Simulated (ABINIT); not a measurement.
# BN (Qingsongite): G0W0 in ABINIT against the wavefunction cutoff in GW, part 2 of 2

How does the gap of BN (Qingsongite) converge in the wavefunction cutoff in GW?

ABINIT 10.8.3; PBE and many-body steps on it, plane waves. Known limits of the many-body steps: not at the basis limit.

So far. Step 2 (Screening, 8×8×8 mesh, 58 bands, screening to 261.2 eV): Local fields lower ε∞ by 8 %. Step 5 (18 Ha): The gap on the mesh goes from 4.53 eV to 5.92 eV, a correction of +1.38 eV.

### Step 6. Screening, 8×8×8 mesh, 58 bands, screening to 261.2 eV

This step: RPA screening on PBE, plane waves, norm-conserving pseudopotentials.

Contents of run.abi:

```
acell 3*1.0 Angstrom
rprim 
  -0.000000000000 1.807500000000 1.807500000000
  1.807500000000 0.000000000000 1.807500000000
  1.807500000000 1.807500000000 -0.000000000000
ntypat 2
znucl 5 7
natom 2
typat 1 2
xred 
  0.000000000000 0.000000000000 0.000000000000
  0.250000000000 0.250000000000 0.250000000000
pp_dirpath "pseudos"
pseudos "B.upf, N.upf"
ecut 36
ngkpt 8 8 8
nshiftk 1
shiftk 0 0 0
kptopt 1
chksymbreak 0
istwfk *1
occopt 1
irdwfk 1
optdriver 3
nband 58
ecuteps 9.6
inclvkb 2
awtr 1
symchi 1
ecutwfn 27
indata_prefix "in"
outdata_prefix "out"
tmpdata_prefix "tmp"
```

Launch:

```console
> OMP_NUM_THREADS=1 mpirun -n 8 abinit run.abi > log
```

Log:

```text
.Version 10.8.3 of ABINIT. v10.8.2 released Aug 2026.

 Symmetries : space group F-4 3 m (#216); Bravais cF (face-center cubic)
[... echo of the input left out ...]
== DATASET  1 ==================================================================
-   mpi_nproc: 8, omp_nthreads: 1 (-1 if OMP is not activated)

--- !DatasetInfo
iteration_state: {dtset: 1, }
dimensions: {natom: 2, nkpt: 29, mband: 58, nsppol: 1, nspinor: 1, nspden: 1, mpw: 544, }
cutoff_energies: {ecut:  27.0, pawecutdg:  -1.0, }
[...]
--------------------------------------------------------------------------------
[... chi0 elements left out ...]
 For q-point:  0.000010 0.000020 0.000030
  dielectric constant =   4.3117
  dielectric constant without local fields =   4.6639

  Average fulfillment of the sum rule on Im[epsilon] for q-point    1 :     84.05  [%]
[... wings left out ...]
  q-point number  2        q = ( 0.125000, 0.000000, 0.000000) [r.l.u.]
--------------------------------------------------------------------------------
[... chi0 elements left out ...]
  Average fulfillment of the sum rule on Im[epsilon] for q-point    2 :     96.52  [%]

 [... 27 further q-points ...]
```

The job ended after 31 s (8 MPI ranks of AMD EPYC 7R43, shared host; peak memory 0.9 GiB).

This step gave:

| Item | Value |
| --- | --- |
| ε∞ with local fields, on this mesh, along the program's q direction | 4.312 |
| the same without local fields | 4.664 |
| plasma frequency | 30.56 eV |
| plane waves in the screening matrix | 113 |

### Step 7. 27 Ha

This step: G0W0 on PBE, plane waves, norm-conserving pseudopotentials.

run.abi: that of step 6 with these lines changed.

```diff
@@ -23,8 +23,17 @@
 irdwfk 1
-optdriver 3
+optdriver 4
 nband 58
+gwcalctyp 0
+ecutsigx 27
+symsigma 1
+nkptgw 2
+kptgw 
+  0.0000000000 0.0000000000 0.0000000000
+  0.5000000000 0.5000000000 0.0000000000
+bdgw 
+  2 7
+  3 6
 ecuteps 9.6
-inclvkb 2
-awtr 1
-symchi 1
+irdscr 1
+ppmodel 1
 ecutwfn 27
```

Log:

```text
.Version 10.8.3 of ABINIT. v10.8.2 released Aug 2026.

 Symmetries : space group F-4 3 m (#216); Bravais cF (face-center cubic)
[... echo of the input left out ...]
== DATASET  1 ==================================================================
-   mpi_nproc: 8, omp_nthreads: 1 (-1 if OMP is not activated)

--- !DatasetInfo
iteration_state: {dtset: 1, }
dimensions: {natom: 2, nkpt: 29, mband: 58, nsppol: 1, nspinor: 1, nspden: 1, mpw: 544, }
cutoff_energies: {ecut:  27.0, pawecutdg:  -1.0, }
[...]
Band     E0 <VxcDFT>   SigX SigC(E0)      Z dSigC/dE  Sig(E)    E-E0       E
[...]
5  12.755 -12.568  -7.393  -4.424   0.854  -0.171 -11.927   0.641  13.397
        6  17.562 -12.697  -6.778  -5.013   0.851  -0.175 -11.926   0.771  18.333

== END DATASET(S) ==============================================================
================================================================================

 -outvars: echo values of variables after computation  --------
           etotal      0.0000000000E+00
            nband          58
             nkpt          29
          spgroup         216
 [... the other variables as echoed above ...]

 Calculation completed.
```

Wall time 5.8 s (8 MPI ranks); peak memory 0.95 GiB; 43 s of CPU time.

This step gave:

| Property | Result |
| --- | --- |
| G0W0 gap on the points computed | 5.977 eV |
| starting gap on the mesh | 4.535 eV |
| k of the valence top | 0, 0, 0 |
| k of the conduction bottom | 0.5, 0.5, 0 |
| least direct G0W0 gap on the computed points | 10.91 eV |

Against the run before, the gap moves by +0.060 eV.

### Step 8. Screening, 8×8×8 mesh, 58 bands, screening to 261.2 eV

This step: RPA screening on PBE, plane waves, norm-conserving pseudopotentials.

run.abi: that of step 7 with these lines changed.

```diff
@@ -23,18 +23,8 @@
 irdwfk 1
-optdriver 4
+optdriver 3
 nband 58
-gwcalctyp 0
-ecutsigx 27
-symsigma 1
-nkptgw 2
-kptgw 
-  0.0000000000 0.0000000000 0.0000000000
-  0.5000000000 0.5000000000 0.0000000000
-bdgw 
-  2 7
-  3 6
 ecuteps 9.6
-irdscr 1
-ppmodel 1
-ecutwfn 27
+inclvkb 2
+awtr 1
+symchi 1
 indata_prefix "in"
```

Log:

```text
.Version 10.8.3 of ABINIT. v10.8.2 released Aug 2026.

 Symmetries : space group F-4 3 m (#216); Bravais cF (face-center cubic)
[... echo of the input left out ...]
== DATASET  1 ==================================================================
-   mpi_nproc: 8, omp_nthreads: 1 (-1 if OMP is not activated)

--- !DatasetInfo
iteration_state: {dtset: 1, }
dimensions: {natom: 2, nkpt: 29, mband: 58, nsppol: 1, nspinor: 1, nspden: 1, mpw: 869, }
cutoff_energies: {ecut:  36.0, pawecutdg:  -1.0, }
[...]
--------------------------------------------------------------------------------
[... chi0 elements left out ...]
 For q-point:  0.000010 0.000020 0.000030
  dielectric constant =   4.3085
  dielectric constant without local fields =   4.6604

  Average fulfillment of the sum rule on Im[epsilon] for q-point    1 :     84.08  [%]
[... wings left out ...]
  q-point number  2        q = ( 0.125000, 0.000000, 0.000000) [r.l.u.]
--------------------------------------------------------------------------------
[... chi0 elements left out ...]
  Average fulfillment of the sum rule on Im[epsilon] for q-point    2 :     96.53  [%]

 [... 27 further q-points ...]
```

Elapsed: 26 s, on 8 MPI ranks; peak memory 1 GiB; 3.4 min of CPU time.

Numbers from this step:

| Quantity | Value |
| --- | --- |
| ε∞ with local fields, on this mesh, along the program's q direction | 4.309 |
| the same without local fields | 4.660 |
| plasma frequency | 30.56 eV |
| plane waves in the screening matrix | 113 |

### Step 9. 36 Ha

This step: G0W0 on PBE, plane waves, norm-conserving pseudopotentials.

run.abi: that of step 8 with these lines changed.

```diff
@@ -23,8 +23,17 @@
 irdwfk 1
-optdriver 3
+optdriver 4
 nband 58
+gwcalctyp 0
+ecutsigx 36
+symsigma 1
+nkptgw 2
+kptgw 
+  0.0000000000 0.0000000000 0.0000000000
+  0.5000000000 0.5000000000 0.0000000000
+bdgw 
+  2 7
+  3 6
 ecuteps 9.6
-inclvkb 2
-awtr 1
-symchi 1
+irdscr 1
+ppmodel 1
 indata_prefix "in"
```

Log:

```text
.Version 10.8.3 of ABINIT. v10.8.2 released Aug 2026.

 Symmetries : space group F-4 3 m (#216); Bravais cF (face-center cubic)
[... echo of the input left out ...]
== DATASET  1 ==================================================================
-   mpi_nproc: 8, omp_nthreads: 1 (-1 if OMP is not activated)

--- !DatasetInfo
iteration_state: {dtset: 1, }
dimensions: {natom: 2, nkpt: 29, mband: 58, nsppol: 1, nspinor: 1, nspden: 1, mpw: 869, }
cutoff_energies: {ecut:  36.0, pawecutdg:  -1.0, }
[...]
Band     E0 <VxcDFT>   SigX SigC(E0)      Z dSigC/dE  Sig(E)    E-E0       E
[...]
5  12.755 -12.570  -7.394  -4.424   0.854  -0.171 -11.928   0.642  13.397
        6  17.562 -12.696  -6.779  -5.013   0.851  -0.175 -11.926   0.770  18.332

== END DATASET(S) ==============================================================
================================================================================

 -outvars: echo values of variables after computation  --------
           etotal      0.0000000000E+00
            nband          58
             nkpt          29
          spgroup         216
 [... the other variables as echoed above ...]

 Calculation completed.
```

Elapsed: 6.3 s, on 8 MPI ranks; peak memory 1.1 GiB; 47 s of CPU time.

Numbers from this step:

```yaml
g0w0_gap_on_the_points_computed: 5.988 eV
starting_gap_on_the_mesh: 4.535 eV
k_of_the_valence_top: 0, 0, 0
k_of_the_conduction_bottom: 0.5, 0.5, 0
least_direct_g0w0_gap_on_the_computed_points: 10.92 eV
```

Against the run before, the gap moves by +0.011 eV.

### Step 10. The runs together

Times are wall times on 8 MPI ranks of AMD EPYC 7R43, shared host, good to a factor of about two. A run's time includes the screening step that it read.

```
    run   mesh  bands  screening cutoff (eV)  DFT gap (eV)  gap on the mesh (eV)  direct (eV)  ε∞ used  time
10.8 Ha  8×8×8     58                  261.2         4.535                 5.748       10.739     4.42  22 s
  18 Ha  8×8×8     58                  261.2         4.535                 5.917       10.869     4.33  22 s
  27 Ha  8×8×8     58                  261.2         4.535                 5.977       10.910     4.31  37 s
  36 Ha  8×8×8     58                  261.2         4.535                 5.988       10.919     4.31  32 s
```

### Step 11. Outcome

* 10.8 Ha: 5.748 eV
* 18 Ha: 5.917 eV
* 27 Ha: 5.977 eV
* 36 Ha: 5.988 eV
* known limits: not at the basis limit

The setting moved: wavefunction cutoff in GW. From 10.8 Ha to 36 Ha the gap moves by +0.24 eV. The last step still moves it by +0.011 eV. Bands and screening cutoff are coupled, so a series along one setting does not show full convergence. The exchange cutoff follows the wavefunction cutoff here. Bands and cutoff are finite, so the gap is not at the basis limit. The miss can reach some tenths of an eV and take either sign; the mesh is an error of its own. In the G0W0 runs levels were corrected at 2 k points alone, so a gap called «on the mesh» is the least over those, and an edge elsewhere would be missed.

[Paths, hosts, dates, memory and timing lines, banners, echoed tables and standing remarks are left out of the program output.]

[Logs are printed without paths, hosts, clocks, repeated set-up lines and the standing remarks that a program may print on its own settings, such as how far it seeks lower states.]

[Runs of the session that timed out or met a known fault of the program may be left out.]

[Hosts, paths, dates, database ids (printed as entryN), source tags and the programs' standing remarks are cut or masked in the printed files.]

[G0W0 gaps are taken among the corrected bands and points alone; a level outside them can change the order at an edge.]

[Where the unnamed code stands beside ABINIT at settings called matched, ABINIT's density can come from a denser mesh and the files from another edition; pairs whose starting gaps differed by over 0.03 eV were left out, so agreement reads better than it is.]
